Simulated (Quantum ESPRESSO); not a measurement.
# InAs: the gap against the share of exact exchange, part 2 of 3

Aim: the gap of InAs for a series of mixing parameters, and the slope.

Quantum ESPRESSO 7.5; DFT PBE, scalar-relativistic, plane waves, PseudoDojo norm-conserving pseudopotentials, table sr-pbe-0.4.1-standard (the session's first sound run).

So far. Step 2 (Ground state): The run ends at a pressure of 4.45 GPa.

The database entry behind the starting cell differs from later determinations by our own check (about 0.4 % short), so it need not match the best structure at ambient conditions.

## Step 3: Hybrid run, α = 0.01

A share α of the semilocal exchange (in the screened form, of its short-range part) is replaced by exact exchange; cell, mesh and files are the same in all hybrid runs, which are listed by α.

This step: DFT HSE-type hybrid, scalar-relativistic, plane waves, PseudoDojo norm-conserving pseudopotentials, table sr-pbe-0.4.1-standard (Quantum ESPRESSO 7.5).

scf.in

```
 &control
    calculation='scf',
    prefix='x',
    outdir='./tmp',
    pseudo_dir='./pseudo',
    tprnfor=.false.,
    tstress=.false.,
 /
 &system
    ibrav=0,
    nat=2,
    ntyp=2,
    ecutwfc=84.0,
    input_dft='hse',
    occupations='smearing',
    smearing='gaussian',
    degauss=0.001,
    nqx1=3,
    nqx2=3,
    nqx3=3,
    ecutfock=126,
    exx_fraction=0.01,
 /
 &electrons
    conv_thr=1.0d-08,
    mixing_beta=0.7,
    electron_maxstep=100,
 /
ATOMIC_SPECIES
 In    114.8180  In.upf
 As     74.9216  As.upf
CELL_PARAMETERS angstrom
     0.000000000    3.018000000    3.018000000
     3.018000000    0.000000000    3.018000000
     3.018000000    3.018000000    0.000000000
ATOMIC_POSITIONS crystal
 In     0.000000000   0.000000000   0.000000000
 As     0.750000000   0.750000000   0.750000000
K_POINTS automatic
 6 6 6 0 0 0
```

On the command line:

```
$ OMP_NUM_THREADS=1 mpirun -n 4 pw.x -nk 4 -in scf.in > scf.out
```

Output:

```text
[banner, memory and clock lines left out]
Program PWSCF v.7.5

     IMPORTANT: XC functional enforced from input :
     Exchange-correlation= HSE
                           (   1   4  12   4   0   0   0)
     EXX-fraction              =        0.25
     Any further DFT definition will be discarded
     Please, verify this is what you really want

     EXX fraction changed:   0.01
     Message from routine setup :
     BEWARE: nonlinear core correction is not consistent with hybrid XC
     Message from routine setup:
     using ibrav=0 with symmetry is DISCOURAGED, use correct ibrav instead

     EXX: q-point mesh:     3    3    3
     EXX: setup a grid of 189 q-points centered on each k-point
     (set verbosity='high' to see the list)

     G-vector sticks info

     bravais-lattice index     =            0
     lattice parameter (alat)  =       8.0655  a.u.
     unit-cell volume          =     371.0089 (a.u.)^3
     number of atoms/cell      =            2
     number of atomic types    =            2
     number of electrons       =        28.00
     number of Kohn-Sham states=           18
     kinetic-energy cutoff     =      84.0000  Ry
     charge density cutoff     =     336.0000  Ry
     cutoff for Fock operator  =     126.0000  Ry
     scf convergence threshold =      1.0E-08
     mixing beta               =       0.7000
     number of iterations used =            8  plain     mixing
     Exchange-correlation= HSE
                           (   1   4  12   4   0   0   0)
     EXX-fraction              =        0.01

     celldm(1)=   8.065534  celldm(2)=   0.000000  celldm(3)=   0.000000
     celldm(4)=   0.000000  celldm(5)=   0.000000  celldm(6)=   0.000000

     crystal axes: (cart. coord. in units of alat)
               a(1) = (   0.000000   0.707107   0.707107 )
               a(2) = (   0.707107   0.000000   0.707107 )
               a(3) = (   0.707107   0.707107   0.000000 )

     reciprocal axes: (cart. coord. in units 2 pi/alat)
               b(1) = ( -0.707107  0.707107  0.707107 )
               b(2) = (  0.707107 -0.707107  0.707107 )
               b(3) = (  0.707107  0.707107 -0.707107 )

     PseudoPot. # 1 for In read from file:
     ./pseudo/In.upf
     Pseudo is Norm-conserving + core correction, Zval = 13.0
     Using radial grid of 1964 points,  6 beta functions with:
                l(1) =   0
                l(2) =   0
                l(3) =   1
                l(4) =   1
                l(5) =   2
                l(6) =   2

     PseudoPot. # 2 for As read from file:
     ./pseudo/As.upf
     Pseudo is Norm-conserving + core correction, Zval = 15.0
     Using radial grid of 1358 points,  6 beta functions with:
                l(1) =   0
                l(2) =   0
                l(3) =   1
                l(4) =   1
                l(5) =   2
                l(6) =   2

     atomic species   valence    mass     pseudopotential
     In               13.00   114.81800     In( 1.00)
     As               15.00    74.92160     As( 1.00)

     24 Sym. Ops. (no inversion) found

   Cartesian axes

     site n.     atom                  positions (alat units)
         1        In     tau(   1) = (   0.0000000   0.0000000   0.0000000  )
         2        As     tau(   2) = (   1.0606602   1.0606602   1.0606602  )

     number of k points=    16  Gaussian smearing, width (Ry)=  0.0010
                       cart. coord. in units 2pi/alat
        k(    1) = (   0.0000000   0.0000000   0.0000000), wk =   0.0092593
        k(    2) = (   0.1178511   0.1178511  -0.1178511), wk =   0.0740741
        k(    3) = (   0.2357023   0.2357023  -0.2357023), wk =   0.0740741
        k(    4) = (  -0.3535534  -0.3535534   0.3535534), wk =   0.0370370
        k(    5) = (   0.2357023   0.0000000  -0.0000000), wk =   0.0555556
        k(    6) = (   0.3535534   0.1178511  -0.1178511), wk =   0.2222222
        k(    7) = (  -0.2357023  -0.4714045   0.4714045), wk =   0.2222222
        k(    8) = (  -0.1178511  -0.3535534   0.3535534), wk =   0.2222222
        k(    9) = (   0.0000000  -0.2357023   0.2357023), wk =   0.1111111
        k(   10) = (   0.4714045   0.0000000  -0.0000000), wk =   0.0555556
        k(   11) = (  -0.1178511  -0.5892557   0.5892557), wk =   0.2222222
        k(   12) = (  -0.0000000  -0.4714045   0.4714045), wk =   0.1111111
        k(   13) = (  -0.7071068   0.0000000   0.0000000), wk =   0.0277778
        k(   14) = (  -0.2357023  -0.4714045   0.7071068), wk =   0.2222222
        k(   15) = (  -0.1178511  -0.3535534   0.5892557), wk =   0.2222222
        k(   16) = (  -0.7071068   0.2357023   0.0000000), wk =   0.1111111

     Dense  grid:    38709 G-vectors     FFT dimensions: (  48,  48,  48)

     EXX: ACE will be initialized later

     Initial potential from superposition of free atoms

     starting charge      27.9959, renormalised to      28.0000
     Starting wfcs are   18 randomized atomic wfcs

     per-process dynamical memory:    33.3 Mb

     Self-consistent Calculation

     iteration #  1     ecut=    84.00 Ry     beta= 0.70
     Davidson diagonalization with overlap
     ethr =  1.00E-02,  avg # of iterations =  4.3

     Threshold (ethr) on eigenvalues was too large:
     Diagonalizing with lowered threshold

     Davidson diagonalization with overlap
     ethr =  2.51E-04,  avg # of iterations =  2.5

     total energy              =    -345.04798813 Ry
     estimated scf accuracy    <       0.07104847 Ry

     iteration #  2     ecut=    84.00 Ry     beta= 0.70
     Davidson diagonalization with overlap
     ethr =  2.54E-04,  avg # of iterations =  2.2

     total energy              =    -345.06468083 Ry
     estimated scf accuracy    <       0.01776455 Ry

     iteration #  3     ecut=    84.00 Ry     beta= 0.70
     Davidson diagonalization with overlap
     ethr =  6.34E-05,  avg # of iterations =  2.0

     total energy              =    -345.06875662 Ry
     estimated scf accuracy    <       0.00039171 Ry

     iteration #  4     ecut=    84.00 Ry     beta= 0.70
     Davidson diagonalization with overlap
     ethr =  1.40E-06,  avg # of iterations =  4.5

     total energy              =    -345.06881511 Ry
     estimated scf accuracy    <       0.00001668 Ry

     iteration #  5     ecut=    84.00 Ry     beta= 0.70
     Davidson diagonalization with overlap
     ethr =  5.96E-08,  avg # of iterations =  3.2

     total energy              =    -345.06882084 Ry
     estimated scf accuracy    <       0.00000061 Ry

     iteration #  6     ecut=    84.00 Ry     beta= 0.70
     Davidson diagonalization with overlap
[...]
k = 0.0000-0.2357 0.2357 (  4820 PWs)   bands (ev):

[...]
12.8066  13.3842

          k = 0.4714 0.0000-0.0000 (  4852 PWs)   bands (ev):

[...]
15.6788  15.6792

          k =-0.1179-0.5893 0.5893 (  4831 PWs)   bands (ev):

[...]
15.1468  15.8996

          k =-0.0000-0.4714 0.4714 (  4826 PWs)   bands (ev):

[...]
14.8945  15.0674

          k =-0.7071 0.0000 0.0000 (  4800 PWs)   bands (ev):

[...]
17.4908  17.4910

          k =-0.2357-0.4714 0.7071 (  4830 PWs)   bands (ev):

[...]
13.1187  15.5237

          k =-0.1179-0.3536 0.5893 (  4816 PWs)   bands (ev):

[...]
13.7652  15.3887

          k =-0.7071 0.2357 0.0000 (  4820 PWs)   bands (ev):

[...]
14.6458  15.1955

     the Fermi energy is     8.1824 ev

!    total energy              =    -345.06882110 Ry
     estimated scf accuracy    <          2.2E-09 Ry
     smearing contrib. (-TS)   =      -0.00000714 Ry
     internal energy E=F+TS    =    -345.06881396 Ry

     convergence has been achieved in   7 iterations

     Using ACE for calculation of exact exchange

     EXX grid:     8801 G-vectors     FFT dimensions: (  30,  30,  30)
     ACE projected onto    18 (nbndproj) and applied to    18 (nbnd) bands

     EXX: now go back to refine exchange calculation

     per-process dynamical memory:  1499.0 Mb

     Self-consistent Calculation

     iteration #  1     ecut=    84.00 Ry     beta= 0.70
     Davidson diagonalization with overlap
     ethr =  1.09E-10,  avg # of iterations =  9.3

     total energy              =    -344.54477681 Ry
     estimated scf accuracy    <       0.00006404 Ry

     iteration #  2     ecut=    84.00 Ry     beta= 0.70
     Davidson diagonalization with overlap
     ethr =  2.29E-07,  avg # of iterations =  2.0

     total energy              =    -344.54479527 Ry
     estimated scf accuracy    <       0.00000674 Ry

     iteration #  3     ecut=    84.00 Ry     beta= 0.70
     Davidson diagonalization with overlap
     ethr =  2.41E-08,  avg # of iterations =  2.0

     total energy              =    -344.54479687 Ry
     estimated scf accuracy    <       0.00000017 Ry

     iteration #  4     ecut=    84.00 Ry     beta= 0.70
     Davidson diagonalization with overlap
     ethr =  5.96E-10,  avg # of iterations =  2.8

     End of self-consistent calculation

          k = 0.0000 0.0000 0.0000 (  4909 PWs)   bands (ev):

[...]
k = 0.1179 0.1179-0.1179 (  4834 PWs)   bands (ev):

[...]
k = 0.2357 0.2357-0.2357 (  4813 PWs)   bands (ev):

[...]
k =-0.3536-0.3536 0.3536 (  4850 PWs)   bands (ev):

[...]
k = 0.2357 0.0000-0.0000 (  4825 PWs)   bands (ev):

[...]
k = 0.3536 0.1179-0.1179 (  4813 PWs)   bands (ev):

[...]
k =-0.2357-0.4714 0.4714 (  4830 PWs)   bands (ev):

[...]
k =-0.1179-0.3536 0.3536 (  4822 PWs)   bands (ev):

[...]
k = 0.0000-0.2357 0.2357 (  4820 PWs)   bands (ev):

[...]
k = 0.4714 0.0000-0.0000 (  4852 PWs)   bands (ev):

[...]
k =-0.1179-0.5893 0.5893 (  4831 PWs)   bands (ev):

[...]
k =-0.0000-0.4714 0.4714 (  4826 PWs)   bands (ev):

[...]
k =-0.7071 0.0000 0.0000 (  4800 PWs)   bands (ev):

[...]
k =-0.2357-0.4714 0.7071 (  4830 PWs)   bands (ev):

[...]
k =-0.1179-0.3536 0.5893 (  4816 PWs)   bands (ev):

[...]
k =-0.7071 0.2357 0.0000 (  4820 PWs)   bands (ev):

[...]
the Fermi energy is     8.1642 ev

!    total energy              =    -344.54479691 Ry
     estimated scf accuracy    <          7.9E-09 Ry
     smearing contrib. (-TS)   =      -0.00000714 Ry
     internal energy E=F+TS    =    -344.54478977 Ry

     convergence has been achieved in   4 iterations

     Using ACE for calculation of exact exchange
     ACE projected onto    18 (nbndproj) and applied to    18 (nbnd) bands

     total energy              =    -344.54479707 Ry
     Harris-Foulkes estimate   =    -344.54479707 Ry
     est. exchange err (dexx)  =       0.00000015 Ry
     - averaged Fock potential =       0.49493202 Ry
     + Fock energy (ACE)       =      -0.24743629 Ry

     EXX: now go back to refine exchange calculation

     per-process dynamical memory:  1484.3 Mb

     Self-consistent Calculation

     iteration #  1     ecut=    84.00 Ry     beta= 0.70
     Davidson diagonalization with overlap
     ethr =  5.96E-10,  avg # of iterations =  2.0

     Threshold (ethr) on eigenvalues was too large:
     Diagonalizing with lowered threshold

     Davidson diagonalization with overlap
     ethr =  2.64E-11,  avg # of iterations =  2.9

     End of self-consistent calculation

          k = 0.0000 0.0000 0.0000 (  4909 PWs)   bands (ev):

[...]
k = 0.1179 0.1179-0.1179 (  4834 PWs)   bands (ev):

[...]
k = 0.2357 0.2357-0.2357 (  4813 PWs)   bands (ev):

[...]
k =-0.3536-0.3536 0.3536 (  4850 PWs)   bands (ev):

[...]
k = 0.2357 0.0000-0.0000 (  4825 PWs)   bands (ev):

[...]
k = 0.3536 0.1179-0.1179 (  4813 PWs)   bands (ev):

[...]
k =-0.2357-0.4714 0.4714 (  4830 PWs)   bands (ev):

[...]
k =-0.1179-0.3536 0.3536 (  4822 PWs)   bands (ev):

[...]
k = 0.0000-0.2357 0.2357 (  4820 PWs)   bands (ev):

[...]
12.8178  13.3992

          k = 0.4714 0.0000-0.0000 (  4852 PWs)   bands (ev):

[...]
15.6988  15.6992

          k =-0.1179-0.5893 0.5893 (  4831 PWs)   bands (ev):

[...]
15.1657  15.9213

          k =-0.0000-0.4714 0.4714 (  4826 PWs)   bands (ev):

[...]
14.9144  15.0854

          k =-0.7071 0.0000 0.0000 (  4800 PWs)   bands (ev):

   -26.8977 -26.8965 -26.8965 -26.8884 -26.8882  -6.4876  -6.2172  -6.2172
    -6.2135  -6.1515  -1.7495   2.2758   5.8087   5.8087   9.7273  10.2530
    17.5147  17.5149

          k =-0.2357-0.4714 0.7071 (  4830 PWs)   bands (ev):

   -26.8972 -26.8969 -26.8968 -26.8886 -26.8880  -6.4413  -6.2553  -6.2431
    -6.1894  -6.1625  -2.2515   3.0337   5.4269   6.4120  11.5398  11.6787
    13.1335  15.5436

          k =-0.1179-0.3536 0.5893 (  4816 PWs)   bands (ev):

   -26.8972 -26.8971 -26.8966 -26.8885 -26.8882  -6.4541  -6.2546  -6.2347
    -6.1848  -6.1665  -1.8731   2.5038   5.0330   6.0585  11.5775  12.3386
    13.7818  15.4088

          k =-0.7071 0.2357 0.0000 (  4820 PWs)   bands (ev):

   -26.8972 -26.8970 -26.8965 -26.8886 -26.8880  -6.4706  -6.2406  -6.2245
    -6.1958  -6.1607  -1.7101   2.3813   5.3223   5.3793  11.2805  11.6456
    14.6642  15.2150

     the Fermi energy is     8.1639 ev

!    total energy              =    -344.54479707 Ry
     estimated scf accuracy    <          8.2E-09 Ry
     smearing contrib. (-TS)   =      -0.00000714 Ry
     internal energy E=F+TS    =    -344.54478993 Ry

     convergence has been achieved in   1 iterations

     Using ACE for calculation of exact exchange
     ACE projected onto    18 (nbndproj) and applied to    18 (nbnd) bands

!!   total energy              =    -344.54479707 Ry
     Harris-Foulkes estimate   =    -344.54479708 Ry
     est. exchange err (dexx)  =          4.9E-11 Ry
     - averaged Fock potential =       0.49487290 Ry
     + Fock energy (ACE)       =      -0.24743661 Ry

     EXX self-consistency reached

     XML data file, charge density, pseudopotentials, collected wavefunctions
```

Wall time 77 s (4 MPI ranks of Arm Neoverse V2, shared host); peak memory 1.5 GiB.

Numbers from this step:

| Quantity | Value |
| --- | --- |
| free energy | -4687.7708 eV |
| energy per atom | -2343.8854 eV |
| gap on the mesh of this run | 0 eV |

## Step 4: Hybrid run, α = 0.05

Against step 3, at the same geometry, the exact exchange changes.

Edit scf.in of step 3 so:

```diff
@@ -21,3 +21,3 @@
     ecutfock=126,
-    exx_fraction=0.01,
+    exx_fraction=0.05,
  /
```

Output:

```text
[banner, memory and clock lines left out]
Program PWSCF v.7.5

     IMPORTANT: XC functional enforced from input :
     Exchange-correlation= HSE
                           (   1   4  12   4   0   0   0)
     EXX-fraction              =        0.25
     Any further DFT definition will be discarded
     Please, verify this is what you really want

     EXX fraction changed:   0.05
     Message from routine setup :
[...]
convergence has been achieved in   3 iterations

     Using ACE for calculation of exact exchange
     ACE projected onto    18 (nbndproj) and applied to    18 (nbnd) bands

!!   total energy              =    -342.44974102 Ry
     Harris-Foulkes estimate   =    -342.44974102 Ry
     est. exchange err (dexx)  =          7.4E-09 Ry
     - averaged Fock potential =       2.47199654 Ry
     + Fock energy (ACE)       =      -1.23599319 Ry

     EXX self-consistency reached

     XML data file, charge density, pseudopotentials, collected wavefunctions
[key lines of the parts left out:]
the Fermi energy is     8.0890 ev
```

It took 76 s on 4 MPI ranks; peak memory 1.5 GiB; 5.1 min of CPU time.

## Step 5: Hybrid run, α = 0.1

Against step 4, at the same geometry, the exact exchange changes.

Edit scf.in of step 4 so:

```diff
@@ -21,3 +21,3 @@
     ecutfock=126,
-    exx_fraction=0.05,
+    exx_fraction=0.1,
  /
```

Output:

```text
[banner, memory and clock lines left out]
Program PWSCF v.7.5

     IMPORTANT: XC functional enforced from input :
     Exchange-correlation= HSE
                           (   1   4  12   4   0   0   0)
     EXX-fraction              =        0.25
     Any further DFT definition will be discarded
     Please, verify this is what you really want

     EXX fraction changed:   0.10
     Message from routine setup :
[...]
convergence has been achieved in   1 iterations

     Using ACE for calculation of exact exchange
     ACE projected onto    18 (nbndproj) and applied to    18 (nbnd) bands

!!   total energy              =    -339.83330747 Ry
     Harris-Foulkes estimate   =    -339.83330748 Ry
     est. exchange err (dexx)  =          1.8E-09 Ry
     - averaged Fock potential =       4.93842043 Ry
     + Fock energy (ACE)       =      -2.46921174 Ry

     EXX self-consistency reached

     XML data file, charge density, pseudopotentials, collected wavefunctions
[key lines of the parts left out:]
the Fermi energy is     8.0242 ev
```

Wall time 100 s (4 MPI ranks); peak memory 1.5 GiB.

At α = 0.1 the gap is 0.087 eV.

## Step 6: Hybrid run, α = 0.15

Against step 5, at the same geometry, the exact exchange changes.

Edit scf.in of step 5 so:

```diff
@@ -21,3 +21,3 @@
     ecutfock=126,
-    exx_fraction=0.1,
+    exx_fraction=0.15,
  /
```

Output:

```text
[banner, memory and clock lines left out]
Program PWSCF v.7.5

     IMPORTANT: XC functional enforced from input :
     Exchange-correlation= HSE
                           (   1   4  12   4   0   0   0)
     EXX-fraction              =        0.25
     Any further DFT definition will be discarded
     Please, verify this is what you really want

     EXX fraction changed:   0.15
     Message from routine setup :
[...]
convergence has been achieved in   1 iterations

     Using ACE for calculation of exact exchange
     ACE projected onto    18 (nbndproj) and applied to    18 (nbnd) bands

!!   total energy              =    -337.21954457 Ry
     Harris-Foulkes estimate   =    -337.21954458 Ry
     est. exchange err (dexx)  =          7.2E-10 Ry
     - averaged Fock potential =       7.39872808 Ry
     + Fock energy (ACE)       =      -3.69936566 Ry

     EXX self-consistency reached

     XML data file, charge density, pseudopotentials, collected wavefunctions
[key lines of the parts left out:]
the Fermi energy is     8.0395 ev
```

Wall time 2.1 min (4 MPI ranks); peak memory 1.5 GiB; 8.3 min of CPU time.

At α = 0.15 the gap is 0.225 eV, +138 meV from α = 0.1.

## Step 7: Hybrid run, α = 0.2

The geometry of step 6 again, with the exact exchange changed.

Edit scf.in of step 6 so:

```diff
@@ -21,3 +21,3 @@
     ecutfock=126,
-    exx_fraction=0.15,
+    exx_fraction=0.2,
  /
```

Output:

```text
[banner, memory and clock lines left out]
Program PWSCF v.7.5

     IMPORTANT: XC functional enforced from input :
     Exchange-correlation= HSE
                           (   1   4  12   4   0   0   0)
     EXX-fraction              =        0.25
     Any further DFT definition will be discarded
     Please, verify this is what you really want

     EXX fraction changed:   0.20
     Message from routine setup :
[...]
convergence has been achieved in   1 iterations

     Using ACE for calculation of exact exchange
     ACE projected onto    18 (nbndproj) and applied to    18 (nbnd) bands

!!   total energy              =    -334.60842173 Ry
     Harris-Foulkes estimate   =    -334.60842173 Ry
     est. exchange err (dexx)  =          1.7E-09 Ry
     - averaged Fock potential =       9.85308151 Ry
     + Fock energy (ACE)       =      -4.92654256 Ry

     EXX self-consistency reached

     XML data file, charge density, pseudopotentials, collected wavefunctions
[key lines of the parts left out:]
the Fermi energy is     7.9173 ev
```

Run time: 2.1 min. Hardware: 4 MPI ranks; peak memory 1.5 GiB.

At α = 0.2 the gap is 0.367 eV, +142 meV from α = 0.15.

(Part 2 of 3 ends here.)

[Launcher and loader lines and one remark on files are left out of these logs.]

[Logs are printed without paths, hosts, clocks, repeated set-up lines and the standing remarks that a program may print on its own settings, such as how far it seeks lower states.]

[Hosts, paths, dates, database ids (printed as entryN), source tags and the programs' standing remarks are cut or masked in the printed files.]
